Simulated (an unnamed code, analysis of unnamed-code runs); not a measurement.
## N-V-N (−1) in a 64-atom cell of C (Fd-3m)

Aim: the structure, spin and electronic states of N-V-N in C (Fd-3m) with charge −1. The model is a cell of 64 host atoms with 1 site emptied and 2 N put on sites of the host.

Calculated with the unnamed code; plane-wave PAW DFT, r2SCAN; relaxation and single points of a defect supercell at fixed charge in a uniform background.

**1. Starting point**

The cell holds 63 atoms: 61 C and 2 N. Its edges and angles: a = 7.121 Å, b = 7.121 Å, c = 7.121 Å, α = 90.0°, β = 90.0°, γ = 90.0°. It derives from C (space group Fd-3m). Nearest the centre at fractional (0.500, 0.500, 0.500): N23 at 1.54 Å, C38 at 1.54 Å, C60 at 1.54 Å, N16 at 1.54 Å, C28 at 2.52 Å, C27 at 2.52 Å, C19 at 2.52 Å, C12 at 2.52 Å. The cell carries charge −1.

The host's dielectric constants go in as inputs: 5.87 for the electrons alone, 5.87 with the ions, from a response run on this crystal (DFPT, PBEsol) at that run's own cell.

The cell's shortest repeat is 7.1 Å.

Spin is on, and the cell's moment is fixed at 1 μB.

**2. Geometry, r2SCAN**

Random displacements of about 0.05 Å break the site symmetry at the start, so that the relaxation can reach a distorted minimum if there is one. Forces are taken at the zone centre alone. The cell holds 1 electron more than the neutral one, with a uniform background that keeps it neutral on the whole. The electron count is odd, so at least one spin is unpaired; this run locks the moment at 1 μB.

Input file qm1_M1.relax_smeared/input.yaml:

```yaml
crystal:
  lattice:
    - [7.1205178, 0.0, 0.0]
    - [0.0, 7.1205178, 0.0]
    - [0.0, 0.0, 7.1205178]
  atoms:
    - { symbol: C, position: [0.0, 0.0, 0.0] }
    - { symbol: C, position: [0.0, 0.25, 0.25] }
    - { symbol: C, position: [0.25, 0.0, 0.25] }
    - { symbol: C, position: [0.25, 0.25, 0.0] }
    - { symbol: C, position: [0.125, 0.125, 0.125] }
    - { symbol: C, position: [0.125, 0.375, 0.375] }
    - { symbol: C, position: [0.375, 0.125, 0.375] }
    - { symbol: C, position: [0.375, 0.375, 0.125] }
    - { symbol: C, position: [0.0, 0.0, 0.5] }
    - { symbol: C, position: [0.0, 0.25, 0.75] }
    - { symbol: C, position: [0.25, 0.0, 0.75] }
    - { symbol: C, position: [0.25, 0.25, 0.5] }
    - { symbol: C, position: [0.125, 0.125, 0.625] }
    - { symbol: C, position: [0.125, 0.375, 0.875] }
    - { symbol: C, position: [0.375, 0.125, 0.875] }
    - { symbol: "N", position: [0.375, 0.375, 0.625] }
    - { symbol: C, position: [0.0, 0.5, 0.0] }
    - { symbol: C, position: [0.0, 0.75, 0.25] }
    - { symbol: C, position: [0.25, 0.5, 0.25] }
    - { symbol: C, position: [0.25, 0.75, 0.0] }
    - { symbol: C, position: [0.125, 0.625, 0.125] }
    - { symbol: C, position: [0.125, 0.875, 0.375] }
    - { symbol: "N", position: [0.375, 0.625, 0.375] }
    - { symbol: C, position: [0.375, 0.875, 0.125] }
    - { symbol: C, position: [0.0, 0.5, 0.5] }
    - { symbol: C, position: [0.0, 0.75, 0.75] }
    - { symbol: C, position: [0.25, 0.5, 0.75] }
    - { symbol: C, position: [0.25, 0.75, 0.5] }
    - { symbol: C, position: [0.125, 0.625, 0.625] }
    - { symbol: C, position: [0.125, 0.875, 0.875] }
    - { symbol: C, position: [0.375, 0.625, 0.875] }
    - { symbol: C, position: [0.375, 0.875, 0.625] }
    - { symbol: C, position: [0.5, 0.0, 0.0] }
    - { symbol: C, position: [0.5, 0.25, 0.25] }
    - { symbol: C, position: [0.75, 0.0, 0.25] }
    - { symbol: C, position: [0.75, 0.25, 0.0] }
    - { symbol: C, position: [0.625, 0.125, 0.125] }
    - { symbol: C, position: [0.625, 0.375, 0.375] }
    - { symbol: C, position: [0.875, 0.125, 0.375] }
    - { symbol: C, position: [0.875, 0.375, 0.125] }
    - { symbol: C, position: [0.5, 0.0, 0.5] }
    - { symbol: C, position: [0.5, 0.25, 0.75] }
    - { symbol: C, position: [0.75, 0.0, 0.75] }
    - { symbol: C, position: [0.75, 0.25, 0.5] }
    - { symbol: C, position: [0.625, 0.125, 0.625] }
    - { symbol: C, position: [0.625, 0.375, 0.875] }
    - { symbol: C, position: [0.875, 0.125, 0.875] }
    - { symbol: C, position: [0.875, 0.375, 0.625] }
    - { symbol: C, position: [0.5, 0.5, 0.0] }
    - { symbol: C, position: [0.5, 0.75, 0.25] }
    - { symbol: C, position: [0.75, 0.5, 0.25] }
    - { symbol: C, position: [0.75, 0.75, 0.0] }
    - { symbol: C, position: [0.625, 0.625, 0.125] }
    - { symbol: C, position: [0.625, 0.875, 0.375] }
    - { symbol: C, position: [0.875, 0.625, 0.375] }
    - { symbol: C, position: [0.875, 0.875, 0.125] }
    - { symbol: C, position: [0.5, 0.75, 0.75] }
    - { symbol: C, position: [0.75, 0.5, 0.75] }
    - { symbol: C, position: [0.75, 0.75, 0.5] }
    - { symbol: C, position: [0.625, 0.625, 0.625] }
    - { symbol: C, position: [0.625, 0.875, 0.875] }
    - { symbol: C, position: [0.875, 0.625, 0.875] }
    - { symbol: C, position: [0.875, 0.875, 0.625] }
  host:
    repeats: [2, 2, 2]
    atoms:
      - { symbol: C, position: [0.0, 0.0, 0.0] }
      - { symbol: C, position: [0.0, 0.5, 0.5] }
      # ... 6 more atoms of the perfect host
total_charge: -1
basis:
  ecutwfc: 500
  xc_grid: 2
hamiltonian:
  xc: r2scan
kpoints:
  mp_grid: { grid: [1, 1, 1] }
magnetization:
  spin_polarized: true
  initial_magnetization: 1
  spin_locking: { lock_magnetization: hard }
scf:
  occupations: { method: fermi_dirac, width: 0.01 }
  max_iter: 80
output:
  forces: true
  charged_corrections:
    epsilon: 5.87
    static_epsilon: 5.87
    defect_position: [0.5, 0.5, 0.5]
relax:
  f_tol: 0.01
  max_steps: 80
  random_displacement: { amplitude: 0.05, seed: 5790 }
checkpoint:
  write: "../qm1_M1.relax_smeared.run"
  compress: false
  write_wavefunctions: true
  write_every: 100000
```

Command:

```console
> dft run input.yaml --threads 4 --pin off --max-ram 8478MiB --backend cpu --events-out ev --progress --plain --runs-dir out
```

Numbers of over 12 decimals in the logs are rounded to 6 here.

Log:

```text
[... repeated set-up lines and file paths are left out, and long positions are rounded to six places ...]
Warning: This run holds its total moment fixed (magnetization.spin_locking.lock_magnetization: hard) and mixes its density by anderson or broyden (scf.mixing.algorithm, typed or taken by auto). [...]
Engine: dft, aarch64-unknown-linux-gnu
Pseudopotentials: kind: paw
Pseudopotential: C, paw, valence charge 4, recommended cutoff 500 eV (meta_gga), C.paw
Pseudopotential: N, paw, valence charge 5, recommended cutoff 500 eV (meta_gga), N.paw
Functional definition: r2SCAN
  parameter k0 = 0.174
  parameter k1 = 0.065
  parameter a1 = 4.9479
  exchange = r2scan_x(k0 = k0, k1 = k1, a1 = a1)
  correlation = r2scan_c
Crystal: 63 atoms, lattice volume = 361.023 Å³
Basis set: ecut = 500 eV, 9093 PW (Γ), exchange–correlation on 108×108×108 points (8 copies of the dense FFT grid, shifted against one another)
Bands: 191, of which v1, the nominal top of the filled ones, is band 128 counted from 1 (127 counted from 0)
Symmetry: 1 space group operations
k-points: 1
Non-local potential: C, projectors of the file, l = 0: 2, l = 1: 2, l = 2: 1
Non-local potential: N, projectors of the file, l = 0: 2, l = 1: 2, l = 2: 1
PAW form: soft (Blöchl's): semilocal exchange-correlation on the pseudo side does not see the compensation charge
PAW frozen core: C, regenerated for the run's functional (the file was generated under x = pbe(κ = 0.804, μ = 0.219515), c = pbe(β = 0.066725))
PAW frozen core: N, regenerated for the run's functional (the file was generated under x = pbe(κ = 0.804, μ = 0.219515), c = pbe(β = 0.066725))
PAW one-centre angular grid: C, 302 points (default); XC on 239 of its mesh's 2573 points in the sphere
PAW one-centre angular grid: N, 302 points (default); XC on 160 Gauss nodes
Initial density: superposition of atomic densities (chi_scale 0.1, normalization cell, long waves kept (reshape's long-wave potential 0.33 eV rms))
Starting moments: Σ|m| = 1 μB on 63 of 63 sites
Initial wavefunctions: pseudopotential atomic-orbital guess
Functional: x = r2scan, c = r2scan; τ floored in thin density (d = 2e-4 eV/Å³)
SCF iter   1: F=—  HF=-16089.809146 eV  |F-HF|=—  |Δ(HF+E_count)|=         —  Δρ=7.15e-2 (↑7.15e-2 ↓7.02e-2)  dr2=5.23e1  dr2_τ=3.91e0  dr2_m=2.41e-1  M=1.000 μB ∫|m|=1.003 μB  β_m=1.20  ethr=3.10e-3  ⟨swp⟩=7.0  Hψ=1524  notcnv=0  defer=96
preconditioner: auto → Resta (q_TF=auto, 2.575 Å⁻¹)  ε∞=4.0  [insulator: Δε(μ)=0.420 eV  Ē_g=18.097 eV  σ=0.010 eV  W_gap=1.00  n_scr=92 (ndim 8)  ℏωp=31.2 eV  f_vac=0.000  D(μ)=0.00/eV (n_scr^D=0)  ε∞_Penn≈4.0]
spin=Collinear: Resta preconditioning applied to the charge; magnetization (m = ρ↑ − ρ↓) channel mixes plain (no charge-response kernel on spin).
SCF iter   2: F=—  HF=-16087.167843 eV  |F-HF|=—  |Δ(HF+E_count)|=    2.64e0  Δρ=5.17e-2 (↑5.17e-2 ↓5.15e-2)  dr2=2.78e1  dr2_τ=1.43e-1  dr2_m=6.94e-3  M=1.000 μB ∫|m|=1.198 μB  β_m=1.20  ethr=3.10e-3  ⟨swp⟩=3.0  Hψ=689  notcnv=0  defer=112  κ⁻¹=1.0e0(r=1)
SCF iter   3: F=—  HF=-16084.312589 eV  |F-HF|=—  |Δ(HF+E_count)|=    2.86e0  Δρ=2.23e-2 (↑2.21e-2 ↓2.23e-2)  dr2=5.20e0  dr2_τ=2.88e-2  dr2_m=8.04e-3  M=1.000 μB ∫|m|=1.327 μB  β_m=1.20  ethr=3.10e-3  ⟨swp⟩=3.0  Hψ=499  notcnv=0  defer=112  κ⁻¹=1.9e-1(r=2)
SCF iter   4: F=—  HF=-16083.660573 eV  |F-HF|=—  |Δ(HF+E_count)|=   6.52e-1  Δρ=5.75e-3 (↑5.75e-3 ↓5.67e-3)  dr2=3.17e-1  dr2_τ=3.96e-3  dr2_m=3.28e-3  M=1.000 μB ∫|m|=1.316 μB  β_m=1.20  ethr=2.04e-3  ⟨swp⟩=3.5  Hψ=714  notcnv=0  defer=110  κ⁻¹=4.3e-3(r=3)
SCF iter   5: F=—  HF=-16083.775067 eV  |F-HF|=—  |Δ(HF+E_count)|=   1.14e-1  Δρ=2.50e-3 (↑2.37e-3 ↓2.50e-3)  dr2=3.70e-2  dr2_τ=9.26e-4  dr2_m=2.01e-3  M=1.000 μB ∫|m|=1.247 μB  β_m=1.20  ethr=1.24e-4  ⟨swp⟩=3.0  Hψ=496  notcnv=0  defer=110  κ⁻¹=8.1e-4(r=4)
SCF iter   6: F=—  HF=-16083.808765 eV  |F-HF|=—  |Δ(HF+E_count)|=   3.37e-2  Δρ=1.30e-3 (↑1.22e-3 ↓1.30e-3)  dr2=8.63e-3  dr2_τ=2.61e-4  dr2_m=5.53e-4  M=1.000 μB ∫|m|=1.265 μB  β_m=1.20  ethr=1.45e-5  ⟨swp⟩=3.0  Hψ=519  notcnv=0  defer=110  κ⁻¹=3.5e-4(r=5)
SCF iter   7: F=—  HF=-16083.813470 eV  |F-HF|=—  |Δ(HF+E_count)|=   4.71e-3  Δρ=1.08e-3 (↑8.53e-4 ↓1.08e-3)  dr2=7.30e-3  dr2_τ=1.30e-4  dr2_m=2.61e-4  M=1.000 μB ∫|m|=1.266 μB  β_m=1.20  ethr=3.38e-6  ⟨swp⟩=2.5  Hψ=450  notcnv=0  defer=110  κ⁻¹=3.5e-5(r=6)
SCF iter   8: F=—  HF=-16083.815040 eV  |F-HF|=—  |Δ(HF+E_count)|=   1.57e-3  Δρ=5.96e-4 (↑5.74e-4 ↓5.96e-4)  dr2=2.42e-3  dr2_τ=5.03e-5  dr2_m=3.33e-5  M=1.000 μB ∫|m|=1.264 μB  β_m=1.20  ethr=2.86e-6  ⟨swp⟩=3.0  Hψ=508  notcnv=0  defer=110  κ⁻¹=2.2e-5(r=7)
SCF iter   9: F=—  HF=-16083.816262 eV  |F-HF|=—  |Δ(HF+E_count)|=   1.22e-3  Δρ=3.65e-4 (↑1.85e-4 ↓3.65e-4)  dr2=7.21e-4  dr2_τ=1.61e-5  dr2_m=1.02e-4  M=1.000 μB ∫|m|=1.266 μB  β_m=1.20  ethr=9.49e-7  ⟨swp⟩=2.5  Hψ=616  notcnv=0  defer=110  κ⁻¹=2.6e-6(r=8)
SCF iter  10: F=—  HF=-16083.816420 eV  |F-HF|=—  |Δ(HF+E_count)|=   1.58e-4  Δρ=1.68e-4 (↑9.27e-5 ↓1.68e-4)  dr2=1.75e-4  dr2_τ=3.41e-6  dr2_m=1.88e-5  M=1.000 μB ∫|m|=1.268 μB  β_m=1.20  ethr=2.83e-7  ⟨swp⟩=2.5  Hψ=491  notcnv=0  defer=110  κ⁻¹=2.0e-6(r=8)
SCF iter  11: F=—  HF=-16083.816453 eV  |F-HF|=—  |Δ(HF+E_count)|=   3.26e-5  Δρ=3.86e-5 (↑3.86e-5 ↓3.71e-5)  dr2=1.21e-5  dr2_τ=1.66e-7  dr2_m=1.79e-7  M=1.000 μB ∫|m|=1.268 μB  β_m=1.20  ethr=6.86e-8  ⟨swp⟩=3.0  Hψ=515  notcnv=0  defer=110  κ⁻¹=1.7e-6(r=8)
SCF iter  12: F=—  HF=-16083.816463 eV  |F-HF|=—  |Δ(HF+E_count)|=   1.06e-5  Δρ=1.62e-5 (↑1.51e-5 ↓1.62e-5)  dr2=1.87e-6  dr2_τ=2.67e-8  dr2_m=5.43e-8  M=1.000 μB ∫|m|=1.267 μB  β_m=1.20  ethr=9.80e-10  ⟨swp⟩=2.0  Hψ=1313  notcnv=0  κ⁻¹=8.8e-6(r=8)
SCF iter  13: F=-16083.816467 eV  HF=-16083.816467 eV  |F-HF|=8.62e-7  |Δ(HF+E_count)|=   3.31e-6  Δρ=8.01e-6 (↑7.48e-6 ↓8.01e-6)  dr2=4.83e-7  dr2_τ=6.63e-9  dr2_m=8.25e-9  M=1.000 μB ∫|m|=1.267 μB  ethr=7.32e-10  ⟨swp⟩=3.5  Hψ=893  notcnv=0
SCF 1 converged in 13 iterations: F = -16083.816467 eV  dr2 = 4.83e-7
  greatest PAW one-centre occupation: 0.799 electrons in one spin orbital (limit 2), on the N atom at site 15 (counted from 0), in its partial waves of l = 0
relax step   1: F+E_penalty+E_count = -16083.81646747 eV  Δ(F+E_penalty+E_count) = +0.000e0 eV  max|allowed force component| = 4.058e0 eV/Å  Δτ_max = 0.0000 Å  (13 SCF iters, dr2 threshold 2.50e-6 eV, accepted)
[... the SCF cycles and remarks between the steps are left out from here to the last step ...]
relax step   2: F+E_penalty+E_count = -16087.55130458 eV  Δ(F+E_penalty+E_count) = -3.735e0 eV  max|allowed force component| = 1.958e0 eV/Å  Δτ_max = 0.1278 Å  (10 SCF iters, dr2 threshold 1.00e-4 eV, accepted)
[...]
SCF iter   3: F=—  HF=-16088.513301 eV  |F-HF|=—  |Δ(HF+E_count)|=   1.16e-6  Δρ=3.23e-5 (↑3.21e-5 ↓3.23e-5)  dr2=4.49e-6  dr2_τ=6.43e-8  dr2_m=5.47e-9  M=1.000 μB ∫|m|=1.289 μB  β_m=1.20  ethr=6.98e-9  ⟨swp⟩=2.0  Hψ=521  notcnv=0  defer=114  κ⁻¹=1.2e-1(r=2)
SCF iter   4: F=—  HF=-16088.513302 eV  |F-HF|=—  |Δ(HF+E_count)|=   1.92e-7  Δρ=1.18e-5 (↑1.13e-5 ↓1.18e-5)  dr2=7.17e-7  dr2_τ=8.86e-9  dr2_m=1.00e-8  M=1.000 μB ∫|m|=1.289 μB  β_m=1.20  ethr=1.76e-9  ⟨swp⟩=2.0  Hψ=521  notcnv=0  defer=114  κ⁻¹=6.6e-3(r=3)
SCF iter   5: F=—  HF=-16088.513302 eV  |F-HF|=—  |Δ(HF+E_count)|=   6.23e-8  Δρ=4.46e-6 (↑4.21e-6 ↓4.46e-6)  dr2=1.63e-7  dr2_τ=1.04e-9  dr2_m=1.03e-9  M=1.000 μB ∫|m|=1.289 μB  β_m=1.20  ethr=2.81e-10  ⟨swp⟩=3.0  Hψ=524  notcnv=0  defer=114  κ⁻¹=9.2e-4(r=4)
SCF iter   6: F=—  HF=-16088.513302 eV  |F-HF|=—  |Δ(HF+E_count)|=   1.71e-9  Δρ=1.72e-6 (↑1.72e-6 ↓1.72e-6)  dr2=1.29e-8  dr2_τ=6.64e-10  dr2_m=2.40e-9  M=1.000 μB ∫|m|=1.289 μB  β_m=1.20  ethr=3.92e-11  ⟨swp⟩=4.0  Hψ=962  notcnv=0  κ⁻¹=4.9e-4(r=5)
SCF iter   7: F=—  HF=-16088.513302 eV  |F-HF|=—  |Δ(HF+E_count)|=   1.27e-8  Δρ=1.57e-6 (↑9.81e-7 ↓1.57e-6)  dr2=1.58e-8  dr2_τ=2.96e-10  dr2_m=1.48e-9  M=1.000 μB ∫|m|=1.289 μB  β_m=1.20  ethr=5.05e-12  ⟨swp⟩=3.5  Hψ=793  notcnv=0  κ⁻¹=4.8e-5(r=6)
SCF iter   8: F=-16088.513302 eV  HF=-16088.513302 eV  |F-HF|=1.07e-9  |Δ(HF+E_count)|=   2.02e-9  Δρ=8.52e-7 (↑7.63e-7 ↓8.52e-7)  dr2=4.56e-9  dr2_τ=8.97e-11  dr2_m=1.02e-10  M=1.000 μB ∫|m|=1.289 μB  ethr=5.05e-12  ⟨swp⟩=3.5  Hψ=816  notcnv=0
SCF 6 converged in 8 iterations: F = -16088.513302 eV  dr2 = 4.56e-9
relax step   6: F+E_penalty+E_count = -16088.51330159 eV  Δ(F+E_penalty+E_count) = -6.628e-5 eV  max|allowed force component| = 4.488e-3 eV/Å  Δτ_max = 0.0016 Å  (8 SCF iters, accepted)
NSCF: frozen V_eff on 1 k-points
the band table was solved once a step of the walk had ended and its energy, with any forces and stress, was formed, with the checks that follow a solve (2064 applications of the Hamiltonian). They found nothing against the state; [...]
iter 1 solved again at ethr=1.79e-12 eV; its pass at ethr=3.10e-3 eV (dr2=4.56e-9 eV) is discarded
SCF iter   1: F=—  HF=-16088.513302 eV  |F-HF|=—  |Δ(HF+E_count)|=         —  Δρ=8.53e-7 (↑7.63e-7 ↓8.53e-7)  dr2=4.56e-9  dr2_τ=8.97e-11  dr2_m=1.03e-10  M=1.000 μB ∫|m|=1.289 μB  β_m=1.20  ethr=1.79e-12  ⟨swp⟩=2.0  Hψ=1312  notcnv=0
SCF iter   2: F=-16088.513302 eV  HF=-16088.513302 eV  |F-HF|=5.26e-10  |Δ(HF+E_count)|=  9.84e-10  Δρ=6.18e-7 (↑5.78e-7 ↓6.18e-7)  dr2=2.75e-9  dr2_τ=4.56e-11  dr2_m=1.74e-11  M=1.000 μB ∫|m|=1.289 μB  ethr=1.79e-12  ⟨swp⟩=3.0  Hψ=628  notcnv=0
SCF 7 converged in 2 iterations: F = -16088.513302 eV  dr2 = 2.75e-9
NSCF: frozen V_eff on 1 k-points
the band table was solved once a step of the walk had ended and its energy, with any forces and stress, was formed, with the checks that follow a solve (1450 applications of the Hamiltonian). They found nothing against the state; [...]
SCF converged after 2 iterations
Stability not checked: this state was not tested for a lower state beside it, because the mixer in use, unlike msr1, does not test its closes by its own steps (another_mixer; see scf.mixing.algorithm and scf.lower_state_search)
Magnetization: 1.0000 μB (128.0000 up, 127.0000 down)
Absolute magnetization: 1.2893 μB (∫|ρ↑−ρ↓|, with the PAW one-centre terms)
Spin contamination: 0.0119 ħ² per cell (⟨S²⟩ above its minimum at these occupations)
Per-site moments (μB) at R_I (Å): [(0.000394623, 0.637324), (-0.00135393, 0.634194), (-0.000479083, 0.633533), [... 60 left out ...]
Free energy (F): -16088.513302 eV
Harris-Foulkes:  -16088.513302 eV  (|F-HF|=5.26e-10)
Internal energy: -16088.513302 eV  (E = F + TS)
E sigma→0 (E₀):  -16088.513302 eV
Fermi energy:    15.824437 (↑ 16.311862, ↓ 15.754041) eV
--- Per-component energies (eV) ---
  E_band       = 914.790885
  E_kinetic    = 5937.261769
  E_local      = -4235.458894  (includes V_loc(G=0)·N_el)
  E_nonlocal   = 1696.796825
  E_hartree    = 982.244601
  E_xc         = -3053.985646
  E_vxc        = -4225.689699  (∫ρ·V_xc dr)
  E_paw        = -6407.003430  (= ΣΔE_a)
  E_vpaw       = -447.055382  (= ΣTr[D̂ρ^β])
  E_aug_tail   = 0.000306  (compensation charges beyond the density's cutoff)
  E_vtau       = 224.446735  (kinetic-family band-sum trace: ∫τ·v_τ [+ j·A + Jᵃ·Aᵃ] dr)
  E_ewald      = -11006.798505
  E_core_change = -1.570327  (= ΣΔE_core)
  E_smearing   = -0.000000  (= −TS)
  E_closure    = -0.000000  (closes the sum)
  E_deformation_potential = -21.274479  (in the stress; not in F)
  Σ components = -16088.513302   (vs F -16088.513302, Δ=0.00e0)
--- Forces (eV/Å), atoms counted from 1 ---
  atom   1  C      0.00013801    -0.00003228    -0.00010592
  atom   2  C     -0.00096799    -0.00011245     0.00015378
  [... 9 atoms left out ...]
  atom  12  C      0.00102007     0.00005011     0.00017731
  [... 3 atoms left out ...]
  atom  16  N     -0.00038356    -0.00003477     0.00018006
  [... 2 atoms left out ...]
  atom  19  C      0.00052256     0.00064977    -0.00052950
  [... 3 atoms left out ...]
  atom  23  N      0.00043012    -0.00116161     0.00053372
  [... 3 atoms left out ...]
  atom  27  C      0.00143000     0.00027284    -0.00008116
  atom  28  C      0.00133340     0.00024979    -0.00041308
  [... 9 atoms left out ...]
  atom  38  C     -0.00214779     0.00025404    -0.00045392
  [... 3 atoms left out ...]
  atom  42  C      0.00180916     0.00126432    -0.00191941
  [... 7 atoms left out ...]
  atom  50  C      0.00107897    -0.00080908     0.00120841
  [... 9 atoms left out ...]
  atom  60  C     -0.00440111    -0.00206895    -0.00289749
  [... 3 atoms left out ...]
  max |Σ_I F_I| component: 5.91e-3 eV/Å
--- Charged-cell corrections in eV (Makov–Payne, q = -1.000 e, ε = 5.870) ---
  F (periodic)     = -16088.513302  (uncorrected; the corrections below are reported, never added to it)
  E_corr1          = +0.488739  (monopole, q²α_M/2εL)
  F Makov-Payne    = -16088.024563  (F + E_corr1; no measured alignment; for a localised charge, not one spread in a band: unchecked)
  no potential alignment in this run, which stands beside a crystal: run the host's input off dft write-host-input, and read the two finished runs by dft place-levels (neither reads a slab, a wire or a sheet, whose cell leaves a vacuum)
--- Band table (eV) ---
  k-point 0 ↑: bands = ["-9.9115", "-8.3485", "-7.9835", "-7.4056", [... 183 left out ...] "24.2549", "24.3436", "24.3547", "24.4570"]
  k-point 0 ↓: bands = ["-9.9009", "-8.3446", "-7.9733", "-7.3956", [... 183 left out ...] "24.2877", "24.3698", "24.3980", "24.4773"]
--- Relaxed structure (6 steps of the walk, 6 accepted, 0 SCFs on fresh bases) ---
  F+E_penalty+E_count = -16088.51330159 eV   max|allowed force component| = 4.488e-3 eV/Å
  atoms:
    - { symbol: C, position: [0.000289, 0.000991, 0.000603] }
    - { symbol: C, position: [0.001881, 0.251750, 0.251360] }
    [... 9 atoms left out ...]
    - { symbol: C, position: [0.251214, 0.251819, 0.506655] }
    [... 3 atoms left out ...]
    - { symbol: N, position: [0.363201, 0.363616, 0.637979] }
    [... 2 atoms left out ...]
    - { symbol: C, position: [0.251215, 0.507040, 0.251435] }
    [... 3 atoms left out ...]
    - { symbol: N, position: [0.363193, 0.638375, 0.363224] }
    [... 3 atoms left out ...]
    - { symbol: C, position: [0.251212, 0.494938, 0.749774] }
    - { symbol: C, position: [0.251210, 0.750161, 0.494553] }
    [... 9 atoms left out ...]
    - { symbol: C, position: [0.637387, 0.368692, 0.368309] }
    [... 3 atoms left out ...]
    - { symbol: C, position: [0.494984, 0.251563, 0.750032] }
    [... 7 atoms left out ...]
    - { symbol: C, position: [0.494986, 0.750416, 0.251177] }
    [... 9 atoms left out ...]
    - { symbol: C, position: [0.637401, 0.633298, 0.632914] }
    [... 3 atoms left out ...]
```

It took 1.8 min on 4 threads of Arm Neoverse V2, shared host; peak memory 0.91 GiB.

Step by step:

| step | energy less that of the first step (eV) | largest force component (eV/Å) |
| --- | --- | --- |
| 1 | 0.0000 | 4.0578 |
| 2 | -3.7348 | 1.9585 |
| 3 | -4.6572 | 0.5199 |
| 4 | -4.6947 | 0.1138 |
| 5 | -4.6968 | 0.0302 |
| 6 | -4.6968 | 0.0045 |

The atoms that moved most (Å, from the sites as typed, ahead of the random displacement, the mean shift of all atoms taken out):

| atom | dx | dy | dz | length |
| --- | --- | --- | --- | --- |
| N23 | -0.087 | 0.088 | -0.088 | 0.152 |
| N16 | -0.087 | -0.088 | 0.088 | 0.152 |
| C60 | 0.085 | 0.052 | 0.052 | 0.112 |
| C38 | 0.085 | -0.052 | -0.052 | 0.112 |
| C34 | 0.017 | 0.030 | 0.030 | 0.046 |
| C57 | 0.017 | -0.030 | -0.030 | 0.046 |
| C27 | 0.005 | -0.043 | -0.006 | 0.044 |
| C12 | 0.005 | 0.006 | 0.043 | 0.044 |

The largest force component ends at 0.0045 eV/Å, within the tolerance of 0.01 eV/Å. The energy fell by 4.70 eV, counted from the randomly displaced start.

The atoms nearest to the centre after the run:

| atom | distance (Å) |
| --- | --- |
| C38 | 1.646 |
| C60 | 1.659 |
| N16 | 1.690 |
| N23 | 1.694 |
| C34 | 2.467 |
| C57 | 2.483 |
| C12 | 2.503 |
| C44 | 2.504 |
| C19 | 2.505 |
| C51 | 2.506 |
| C42 | 2.510 |
| C27 | 2.511 |
| C58 | 2.512 |
| C28 | 2.513 |
| C59 | 2.514 |
| C50 | 2.514 |

(Part 1 of 2 ends here.)

[Logs are printed without paths, hosts, clocks, repeated set-up lines and the standing remarks that a program may print on its own settings, such as how far it seeks lower states.]

[Hosts, paths, dates, database ids (printed as entryN), source tags and the programs' standing remarks are cut or masked in the printed files.]

[A defect's name tells the site on which it was built; relaxed atoms can leave that site.]

[For some hosts the program warned that the k-mesh of the response run may be too coarse for force constants and the static dielectric constant; such warnings are not shown here.]
